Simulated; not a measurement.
**Charge state −1 of Ge_Al in AlN (F-43m)**

Aim: the structure, spin and electronic states of Ge_Al in AlN (F-43m) with charge −1. The model is a cell of 54 host atoms with 1 Al taken out and 1 Ge put in.

Calculated with an electronic-structure code; plane-wave PAW DFT, r2SCAN; relaxation and single points of a defect supercell at fixed charge in a uniform background.

**1. Starting point**

The cell holds 54 atoms: 26 Al, 27 N and 1 Ge. Its edges and angles: a = 9.269 Å, b = 9.269 Å, c = 9.269 Å, α = 60.0°, β = 60.0°, γ = 60.0°. It derives from AlN (space group F-43m). Nearest the centre at fractional (0.333, 0.667, 0.667): Ge35 at 0.00 Å, N34 at 1.89 Å, N30 at 1.89 Å, N18 at 1.89 Å, N36 at 1.89 Å, Al23 at 3.09 Å, Al31 at 3.09 Å, Al5 at 3.09 Å. The cell carries charge −1.

Coordinates:

```xyz
54
Lattice="0.0000 6.5542 6.5542 6.5542 0.0000 6.5542 6.5542 6.5542 0.0000" Properties=species:S:1:pos:R:3 pbc="T T T"
Al    0.0000    0.0000    0.0000
N     1.0924    1.0924    1.0924
Al    2.1847    2.1847    0.0000
N     3.2771    3.2771    1.0924
Al    4.3695    4.3695    0.0000
N     5.4618    5.4618    1.0924
Al    2.1847    0.0000    2.1847
N     3.2771    1.0924    3.2771
Al    4.3695    2.1847    2.1847
N     5.4618    3.2771    3.2771
Al    6.5542    4.3695    2.1847
N     7.6466    5.4618    3.2771
Al    4.3695    0.0000    4.3695
N     5.4618    1.0924    5.4618
Al    6.5542    2.1847    4.3695
N     7.6466    3.2771    5.4618
Al    8.7389    4.3695    4.3695
N     9.8313    5.4618    5.4618
Al    0.0000    2.1847    2.1847
N     1.0924    3.2771    3.2771
Al    2.1847    4.3695    2.1847
N     3.2771    5.4618    3.2771
Al    4.3695    6.5542    2.1847
N     5.4618    7.6466    3.2771
Al    2.1847    2.1847    4.3695
N     3.2771    3.2771    5.4618
Al    4.3695    4.3695    4.3695
N     5.4618    5.4618    5.4618
Al    6.5542    6.5542    4.3695
N     7.6466    7.6466    5.4618
Al    4.3695    2.1847    6.5542
N     5.4618    3.2771    7.6466
Al    6.5542    4.3695    6.5542
N     7.6466    5.4618    7.6466
Ge    8.7389    6.5542    6.5542
N     9.8313    7.6466    7.6466
Al    0.0000    4.3695    4.3695
N     1.0924    5.4618    5.4618
Al    2.1847    6.5542    4.3695
N     3.2771    7.6466    5.4618
Al    4.3695    8.7389    4.3695
N     5.4618    9.8313    5.4618
Al    2.1847    4.3695    6.5542
N     3.2771    5.4618    7.6466
Al    4.3695    6.5542    6.5542
N     5.4618    7.6466    7.6466
Al    6.5542    8.7389    6.5542
N     7.6466    9.8313    7.6466
Al    4.3695    4.3695    8.7389
N     5.4618    5.4618    9.8313
Al    6.5542    6.5542    8.7389
N     7.6466    7.6466    9.8313
Al    8.7389    8.7389    8.7389
N     9.8313    9.8313    9.8313
```

Screening for the image-charge correction: ε∞ = 4.64, ε0 = 8.51, computed on the host (DFPT, PBEsol, on the r2SCAN cell), and a cell off the functional's own equilibrium shifts the ionic part.

The cell's shortest repeat is 9.3 Å.

**2. Geometry, r2SCAN**

Random displacements of about 0.05 Å break the site symmetry at the start, so that the relaxation can reach a distorted minimum if there is one. Forces are taken at one point at (¼, ¼, ¼). The cell holds 1 electron more than the neutral one, with a uniform background that keeps it neutral on the whole.

qm1.relax/input.yaml

```yaml
crystal:
  lattice:
    - [0.0, 2.18472995, 2.18472995]
    - [2.18472995, 0.0, 2.18472995]
    - [2.18472995, 2.18472995, 0.0]
  atoms:
    - { symbol: Al, position: [0.0, 0.0, 0.0] }
    - { symbol: "N", position: [0.25, 0.25, 0.25] }
  supercell: [3, 3, 3]
  defects: [{ substitution: { at: 34, symbol: Ge } }]
total_charge: -1
basis:
  ecutwfc: 500
  xc_grid: 2
hamiltonian:
  xc: r2scan
  pseudopotentials: { kind: paw, paw: { folder: soft_1 } }
kpoints:
  mp_grid: { grid: [1, 1, 1], shift: [0.25, 0.25, 0.25] }
scf:
  occupations: { method: fixed }
  max_iter: 100
output:
  forces: true
  charged_corrections: { epsilon: 4.64, static_epsilon: 8.51 }
relax:
  f_tol: 0.02
  max_steps: 80
  random_displacement: { amplitude: 0.05, seed: 9138 }
checkpoint:
  write: "../qm1.relax.run"
  compress: false
  write_wavefunctions: true
  write_every: 100000
```

Launch:

```
dft run input.yaml --threads 4 --pin off --max-ram 7536MiB --backend cpu --events-out ev --progress --plain --runs-dir out
```

Numbers of over 12 decimals in the logs are rounded to 6 here.

The log of the run:

```text
[... repeated set-up lines and file paths are left out, and long positions are rounded to six places ...]
Engine: dft, aarch64-unknown-linux-gnu
Pseudopotentials: kind: paw
Pseudopotential: Al, paw, valence charge 3, recommended cutoff 500 eV (meta_gga), soft_1/Al.paw
Pseudopotential: N, paw, valence charge 5, recommended cutoff 500 eV (meta_gga), soft_1/N.paw
Pseudopotential: Ge, paw, valence charge 14, recommended cutoff 500 eV (meta_gga), soft_1/Ge.paw
Functional definition: r2SCAN
  parameter k0 = 0.174
  parameter k1 = 0.065
  parameter a1 = 4.9479
  exchange = r2scan_x(k0 = k0, k1 = k1, a1 = a1)
  correlation = r2scan_c
Crystal: 54 atoms, lattice volume = 563.102 Å³
Basis set: ecut = 500 eV, 14331 PW (Γ), exchange–correlation on 144×144×144 points (8 copies of the dense FFT grid, shifted against one another)
Bands: 168, of which v1, the nominal top of the filled ones, is band 114 counted from 1 (113 counted from 0)
Symmetry: 1 space group operations
k-points: 1
Non-local potential: Al, projectors of the file, l = 0: 2, l = 1: 2, l = 2: 1
Non-local potential: N, projectors of the file, l = 0: 2, l = 1: 2, l = 2: 1
Non-local potential: Ge, projectors of the file, l = 0: 2, l = 1: 2, l = 2: 3, l = 3: 1
PAW form: soft (Blöchl's): semilocal exchange-correlation on the pseudo side does not see the compensation charge
PAW frozen core: Al, regenerated for the run's functional (the file was generated under x = pbe(κ = 0.804, μ = 0.219515), c = pbe(β = 0.066725))
PAW frozen core: N, regenerated for the run's functional (the file was generated under x = pbe(κ = 0.804, μ = 0.219515), c = pbe(β = 0.066725))
PAW frozen core: Ge, regenerated for the run's functional (the file was generated under x = pbe(κ = 0.804, μ = 0.219515), c = pbe(β = 0.066725))
PAW one-centre angular grid: Al, 302 points (default); XC on 160 Gauss nodes
PAW one-centre angular grid: N, 302 points (default); XC on 160 Gauss nodes
PAW one-centre angular grid: Ge, 590 points (default); XC on 160 Gauss nodes
Initial density: superposition of atomic densities (chi_scale 0.1, normalization cell, long waves kept (reshape's long-wave potential 0.13 eV rms))
Initial wavefunctions: pseudopotential atomic-orbital guess
Functional: x = r2scan, c = r2scan; τ floored in thin density (d = 2e-4 eV/Å³)
SCF iter   1: F=—  HF=-28835.266514 eV  |F-HF|=—  |Δ(HF+E_count)|=         —  Δρ=1.31e-1  dr2=1.19e2  dr2_τ=1.43e1  ethr=3.10e-3  ⟨swp⟩=5.0  Hψ=575  notcnv=0  defer=50
preconditioner: auto → Resta (q_TF=auto, 2.347 Å⁻¹)  ε∞=3.3  [insulator: Δε(μ)=0.825 eV  Ē_g=15.227 eV  n_scr=112 (ndim 8)  ℏωp=23.1 eV  f_vac=0.000  ε∞_Penn≈3.3]
SCF iter   2: F=—  HF=-28806.791999 eV  |F-HF|=—  |Δ(HF+E_count)|=    2.85e1  Δρ=4.70e-2  dr2=8.35e0  dr2_τ=2.58e0  ethr=3.10e-3  ⟨swp⟩=4.0  Hψ=411  notcnv=0  defer=49
SCF iter   3: F=—  HF=-28809.017940 eV  |F-HF|=—  |Δ(HF+E_count)|=    2.23e0  Δρ=2.40e-2  dr2=2.01e0  dr2_τ=1.12e-1  ethr=3.10e-3  ⟨swp⟩=3.0  Hψ=261  notcnv=0  defer=51
SCF iter   4: F=—  HF=-28809.328022 eV  |F-HF|=—  |Δ(HF+E_count)|=   3.10e-1  Δρ=5.90e-3  dr2=4.19e-1  dr2_τ=1.36e-2  ethr=8.80e-4  ⟨swp⟩=3.0  Hψ=237  notcnv=0  defer=51
SCF iter   5: F=—  HF=-28809.289198 eV  |F-HF|=—  |Δ(HF+E_count)|=   3.88e-2  Δρ=3.25e-3  dr2=9.87e-2  dr2_τ=4.36e-3  ethr=1.84e-4  ⟨swp⟩=3.0  Hψ=238  notcnv=0  defer=52
SCF iter   6: F=—  HF=-28809.286971 eV  |F-HF|=—  |Δ(HF+E_count)|=   2.23e-3  Δρ=1.26e-3  dr2=1.43e-2  dr2_τ=5.40e-4  ethr=4.33e-5  ⟨swp⟩=2.0  Hψ=123  notcnv=0  defer=52
SCF iter   7: F=—  HF=-28809.286713 eV  |F-HF|=—  |Δ(HF+E_count)|=   2.58e-4  Δρ=8.92e-4  dr2=7.40e-3  dr2_τ=1.19e-4  ethr=6.27e-6  ⟨swp⟩=2.0  Hψ=204  notcnv=0  defer=52
SCF iter   8: F=—  HF=-28809.287309 eV  |F-HF|=—  |Δ(HF+E_count)|=   5.96e-4  Δρ=1.00e-3  dr2=1.40e-2  dr2_τ=2.21e-4  ethr=3.25e-6  ⟨swp⟩=2.0  Hψ=171  notcnv=0  defer=52
SCF iter   9: F=—  HF=-28809.286516 eV  |F-HF|=—  |Δ(HF+E_count)|=   7.93e-4  Δρ=2.36e-4  dr2=6.29e-4  dr2_τ=1.39e-5  ethr=3.25e-6  ⟨swp⟩=2.0  Hψ=121  notcnv=0  defer=52
SCF iter  10: F=—  HF=-28809.286467 eV  |F-HF|=—  |Δ(HF+E_count)|=   4.92e-5  Δρ=9.22e-5  dr2=9.68e-5  dr2_τ=1.29e-6  ethr=2.76e-7  ⟨swp⟩=2.0  Hψ=200  notcnv=0  defer=52
SCF iter  11: F=—  HF=-28809.286471 eV  |F-HF|=—  |Δ(HF+E_count)|=   3.86e-6  Δρ=8.78e-5  dr2=9.17e-5  dr2_τ=2.33e-6  ethr=4.24e-8  ⟨swp⟩=2.0  Hψ=202  notcnv=0  defer=52
SCF iter  12: F=-28809.286467 eV  HF=-28809.286469 eV  |F-HF|=1.46e-6  |Δ(HF+E_count)|=   2.48e-6  Δρ=2.07e-5  dr2=4.04e-6  dr2_τ=1.86e-7  ethr=4.39e-9  ⟨swp⟩=3.0  Hψ=489  notcnv=0
SCF 1 converged in 12 iterations: F = -28809.286467 eV  dr2 = 4.04e-6
  greatest PAW one-centre occupation: 0.998 electrons in one spin orbital (limit 2), on the Ge atom at site 34 (counted from 0), in its partial waves of l = 2
relax step   1: F+E_penalty+E_count = -28809.28646716 eV  Δ(F+E_penalty+E_count) = +0.000e0 eV  max|allowed force component| = 1.983e0 eV/Å  Δτ_max = 0.0000 Å  (12 SCF iters, dr2 threshold 1.00e-5 eV, accepted)
[... the SCF cycles and remarks between the steps are left out from here to the last step ...]
relax step   2: F+E_penalty+E_count = -28810.33871643 eV  Δ(F+E_penalty+E_count) = -1.052e0 eV  max|allowed force component| = 1.150e0 eV/Å  Δτ_max = 0.0676 Å  (6 SCF iters, dr2 threshold 1.00e-4 eV, accepted)
relax step   3: F+E_penalty+E_count = -28810.95035591 eV  Δ(F+E_penalty+E_count) = -6.116e-1 eV  max|allowed force component| = 1.076e0 eV/Å  Δτ_max = 0.2000 Å  (7 SCF iters, dr2 threshold 8.26e-5 eV, accepted)
relax step   4: F+E_penalty+E_count = -28811.46987627 eV  Δ(F+E_penalty+E_count) = -5.195e-1 eV  max|allowed force component| = 1.486e0 eV/Å  Δτ_max = 0.1191 Å  (6 SCF iters, dr2 threshold 1.00e-4 eV, accepted)
relax step   5: F+E_penalty+E_count = -28811.50386521 eV  Δ(F+E_penalty+E_count) = -3.399e-2 eV  max|allowed force component| = 1.633e0 eV/Å  Δτ_max = 0.1990 Å  (6 SCF iters, dr2 threshold 1.00e-4 eV, accepted)
relax step   6: F+E_penalty+E_count = -28811.87125519 eV  Δ(F+E_penalty+E_count) = -3.674e-1 eV  max|allowed force component| = 9.955e-1 eV/Å  Δτ_max = 0.2000 Å  (6 SCF iters, dr2 threshold 1.00e-4 eV, accepted)
relax step   7: F+E_penalty+E_count = -28811.93430305 eV  Δ(F+E_penalty+E_count) = -6.305e-2 eV  max|allowed force component| = 6.172e-1 eV/Å  Δτ_max = 0.1263 Å  (5 SCF iters, dr2 threshold 1.00e-4 eV, accepted)
relax step   8: F+E_penalty+E_count = -28812.00635316 eV  Δ(F+E_penalty+E_count) = -7.205e-2 eV  max|allowed force component| = 1.271e-1 eV/Å  Δτ_max = 0.0728 Å  (5 SCF iters, dr2 threshold 1.00e-4 eV, accepted)
relax step   9: F+E_penalty+E_count = -28812.01238228 eV  Δ(F+E_penalty+E_count) = -6.029e-3 eV  max|allowed force component| = 8.898e-2 eV/Å  Δτ_max = 0.0176 Å  (6 SCF iters, dr2 threshold 1.01e-6 eV, accepted)
relax step  10: F+E_penalty+E_count = -28812.01655356 eV  Δ(F+E_penalty+E_count) = -4.171e-3 eV  max|allowed force component| = 6.508e-2 eV/Å  Δτ_max = 0.0250 Å  (6 SCF iters, dr2 threshold 4.95e-7 eV, accepted)
relax step  11: F+E_penalty+E_count = -28812.01728755 eV  Δ(F+E_penalty+E_count) = -7.340e-4 eV  max|allowed force component| = 3.293e-2 eV/Å  Δτ_max = 0.0244 Å  (6 SCF iters, dr2 threshold 2.08e-6 eV, accepted)
SCF iter   1: F=—  HF=-28812.018213 eV  |F-HF|=—  |Δ(HF+E_count)|=         —  Δρ=5.00e-4  dr2=1.18e-3  dr2_τ=2.76e-3  ethr=6.52e-6  ⟨swp⟩=5.0  Hψ=331  notcnv=0  defer=51
SCF iter   2: F=—  HF=-28812.018170 eV  |F-HF|=—  |Δ(HF+E_count)|=   4.37e-5  Δρ=2.53e-4  dr2=2.73e-4  dr2_τ=1.12e-5  ethr=5.18e-7  ⟨swp⟩=2.0  Hψ=291  notcnv=0  defer=51
SCF iter   3: F=—  HF=-28812.018121 eV  |F-HF|=—  |Δ(HF+E_count)|=   4.88e-5  Δρ=8.53e-5  dr2=4.24e-5  dr2_τ=7.82e-6  ethr=1.20e-7  ⟨swp⟩=2.0  Hψ=232  notcnv=0  defer=50
SCF iter   4: F=—  HF=-28812.017884 eV  |F-HF|=—  |Δ(HF+E_count)|=   2.36e-4  Δρ=2.88e-5  dr2=2.69e-6  dr2_τ=2.28e-7  ethr=1.86e-8  ⟨swp⟩=2.0  Hψ=232  notcnv=0  defer=50
SCF iter   5: F=—  HF=-28812.017885 eV  |F-HF|=—  |Δ(HF+E_count)|=   7.57e-7  Δρ=7.39e-6  dr2=2.99e-7  dr2_τ=3.99e-8  ethr=1.18e-9  ⟨swp⟩=2.0  Hψ=203  notcnv=0  defer=50
SCF iter   6: F=-28812.017885 eV  HF=-28812.017885 eV  |F-HF|=8.09e-9  |Δ(HF+E_count)|=   1.01e-8  Δρ=2.64e-6  dr2=3.43e-8  dr2_τ=5.92e-9  ethr=4.39e-11  ⟨swp⟩=4.0  Hψ=482  notcnv=0
SCF 12 converged in 6 iterations: F = -28812.017885 eV  dr2 = 3.43e-8
relax step  12: F+E_penalty+E_count = -28812.01788517 eV  Δ(F+E_penalty+E_count) = -5.976e-4 eV  max|allowed force component| = 1.802e-2 eV/Å  Δτ_max = 0.0062 Å  (6 SCF iters, accepted)
NSCF: frozen V_eff on 1 k-points
the band table was solved once a step of the walk had ended and its energy, with any forces and stress, was formed, with the checks that follow a solve (955 applications of the Hamiltonian). They found nothing against the state; [...]
iter 1 solved again at ethr=1.50e-11 eV; its pass at ethr=3.10e-3 eV (dr2=3.41e-8 eV) is discarded
SCF iter   1: F=—  HF=-28812.017885 eV  |F-HF|=—  |Δ(HF+E_count)|=         —  Δρ=2.64e-6  dr2=3.43e-8  dr2_τ=5.91e-9  ethr=1.50e-11  ⟨swp⟩=1.0  Hψ=470  notcnv=0
SCF iter   2: F=-28812.017885 eV  HF=-28812.017885 eV  |F-HF|=3.81e-9  |Δ(HF+E_count)|=   2.08e-9  Δρ=1.08e-6  dr2=4.64e-9  dr2_τ=8.23e-10  ethr=1.50e-11  ⟨swp⟩=3.0  Hψ=400  notcnv=0
SCF 13 converged in 2 iterations: F = -28812.017885 eV  dr2 = 4.64e-9
NSCF: frozen V_eff on 1 k-points
the band table was solved once a step of the walk had ended and its energy, with any forces and stress, was formed, with the checks that follow a solve (651 applications of the Hamiltonian). They found nothing against the state; [...]
SCF converged after 2 iterations
Free energy (F): -28812.017885 eV
Harris-Foulkes:  -28812.017885 eV  (|F-HF|=3.81e-9)
Internal energy: -28812.017885 eV  (E = F + TS)
E sigma→0 (E₀):  -28812.017885 eV
Fermi energy:    9.828241 eV
--- Per-component energies (eV) ---
  E_band       = 196.453175
  E_kinetic    = 4355.087823
  E_local      = -8474.813083  (includes V_loc(G=0)·N_el)
  E_nonlocal   = 1392.550485
  E_hartree    = 3478.514302
  E_xc         = -2640.230890
  E_vxc        = -3232.976891  (∫ρ·V_xc dr)
  E_paw        = -17892.023636  (= ΣΔE_a)
  E_vpaw       = -973.036609  (= ΣTr[D̂ρ^β])
  E_aug_tail   = -0.000151  (compensation charges beyond the density's cutoff)
  E_vtau       = 172.611948  (kinetic-family band-sum trace: ∫τ·v_τ [+ j·A + Jᵃ·Aᵃ] dr)
  E_ewald      = -9027.655915
  E_core_change = -3.446821  (= ΣΔE_core)
  E_smearing   = -0.000000  (= −TS)
  E_closure    = 0.000000  (closes the sum)
  E_deformation_potential = -17.323481  (in the stress; not in F)
  Σ components = -28812.017885   (vs F -28812.017885, Δ=0.00e0)
--- Forces (eV/Å), atoms counted from 1 ---
  atom   1  Al     0.00367184    -0.00087270     0.00116378
  atom   2  N      0.00379069    -0.00200047    -0.00159510
  [... 2 atoms left out ...]
  atom   5  Al     0.00123951     0.00093567     0.00417581
  [... 7 atoms left out ...]
  atom  13  Al     0.01114229     0.00359742    -0.01070630
  [... 4 atoms left out ...]
  atom  18  N      0.00048106    -0.00368307     0.00057168
  [... 4 atoms left out ...]
  atom  23  Al    -0.00234160    -0.00024156    -0.00339550
  [... 6 atoms left out ...]
  atom  30  N      0.01111091    -0.00238812     0.00418971
  atom  31  Al     0.00603584     0.01023443     0.00545025
  [... 2 atoms left out ...]
  atom  34  N     -0.00159480    -0.00400624     0.00045472
  atom  35  Ge    -0.01788686     0.01504454     0.01778608
  atom  36  N     -0.00467879    -0.00092946    -0.01151706
  [... 16 atoms left out ...]
  atom  53  Al    -0.00328877    -0.00229190    -0.00585006
  [... 1 atom left out ...]
  max |Σ_I F_I| component: 1.57e-2 eV/Å
--- Charged-cell corrections in eV (Makov–Payne, q = -1.000 e, ε = 8.510) ---
  F (periodic)     = -28812.017885  (uncorrected; the corrections below are reported, never added to it)
  E_corr1          = +0.295917  (monopole, q²α_M/2εL)
  F Makov-Payne    = -28811.721968  (F + E_corr1; no measured alignment; for a localised charge, not one spread in a band: unchecked)
  no potential alignment in this run, which stands beside a crystal: run the host's input off dft write-host-input, and read the two finished runs by dft place-levels (neither reads a slab, a wire or a sheet, whose cell leaves a vacuum)
--- Band table (eV) ---
  k-point 0: bands = ["-16.2299", "-16.2281", "-16.0742", "-16.0622", [... 160 left out ...] "18.1496", "18.5944", "18.7677", "18.7776"]
--- Relaxed structure (12 steps of the walk, 12 accepted, 0 SCFs on fresh bases) ---
  F+E_penalty+E_count = -28812.01788517 eV   max|allowed force component| = 1.802e-2 eV/Å
  atoms:
    - { symbol: Al, position: [0.000212, 8.770921246025967e-5, -0.000752] }
    - { symbol: N, position: [0.084495, 0.083194, 0.081435] }
    [... 2 atoms left out ...]
    - { symbol: Al, position: [-0.001500, 0.003757, 0.661609] }
    [... 7 atoms left out ...]
    - { symbol: Al, position: [0.012019, 0.661433, -0.003195] }
    [... 4 atoms left out ...]
    - { symbol: N, position: [0.068197, 0.760881, 0.743249] }
    [... 4 atoms left out ...]
    - { symbol: Al, position: [0.335602, 0.003843, 0.661872] }
    [... 6 atoms left out ...]
    - { symbol: N, position: [0.429139, 0.399919, 0.743232] }
    - { symbol: Al, position: [0.329478, 0.661197, -0.002888] }
    [... 2 atoms left out ...]
    - { symbol: N, position: [0.416505, 0.748199, 0.419305] }
    - { symbol: Ge, position: [0.309894, 0.641811, 0.739422] }
    - { symbol: N, position: [0.428984, 0.760780, 0.743023] }
    [... 16 atoms left out ...]
    - { symbol: Al, position: [0.672071, 0.667340, 0.661901] }
    [... 1 atom left out ...]
```

It took 99 s on 4 threads of Arm Neoverse V1, shared host; peak memory 1.2 GiB; 6.3 min of CPU time.

Relaxation path:

```
step  energy less that of the first step (eV)  largest force component (eV/Å)
   1                                   0.0000                          1.9830
   2                                  -1.0522                          1.1497
   3                                  -1.6639                          1.0763
   4                                  -2.1834                          1.4864
   5                                  -2.2174                          1.6327
   6                                  -2.5848                          0.9955
   7                                  -2.6478                          0.6172
   8                                  -2.7199                          0.1271
   9                                  -2.7259                          0.0890
  10                                  -2.7301                          0.0651
  11                                  -2.7308                          0.0329
  12                                  -2.7314                          0.0180
```

The atoms that moved most (Å, from the sites as typed, ahead of the random displacement, the mean shift of all atoms taken out):

```csv
atom,dx,dy,dz,length
Ge35,0.322,0.321,-0.316,0.554
N36,0.033,0.033,0.152,0.159
N18,0.035,-0.146,-0.027,0.153
N30,-0.146,0.035,-0.027,0.152
Al31,-0.047,-0.047,-0.060,0.089
Al13,-0.047,0.055,0.045,0.086
Al25,0.055,-0.047,0.045,0.085
N14,0.063,-0.008,0.005,0.064
```

The largest force component ends at 0.0180 eV/Å, within the tolerance of 0.02 eV/Å. The energy fell by 2.73 eV, counted from the randomly displaced start.

Neighbours of Ge35 at the end:

```csv
atom,distance (Å)
N18,1.930
N36,1.930
N30,1.932
N34,2.423
Al31,2.582
Al13,2.587
Al25,2.589
Al23,3.170
Al53,3.171
Al17,3.176
Al5,3.176
Al29,3.177
Al47,3.177
N14,3.207
N26,3.208
N8,3.208
```

(Part 1 of 2 ends here.)

[Logs are printed without paths, hosts, clocks, repeated set-up lines and the standing remarks that a program may print on its own settings, such as how far it seeks lower states.]

[Hosts, paths, dates, database ids (printed as entryN), source tags and the programs' standing remarks are cut or masked in the printed files.]

[A defect's name tells the site on which it was built; relaxed atoms can leave that site.]

[For some hosts the program warned that the k-mesh of the response run may be too coarse for force constants and the static dielectric constant; such warnings are not shown here.]
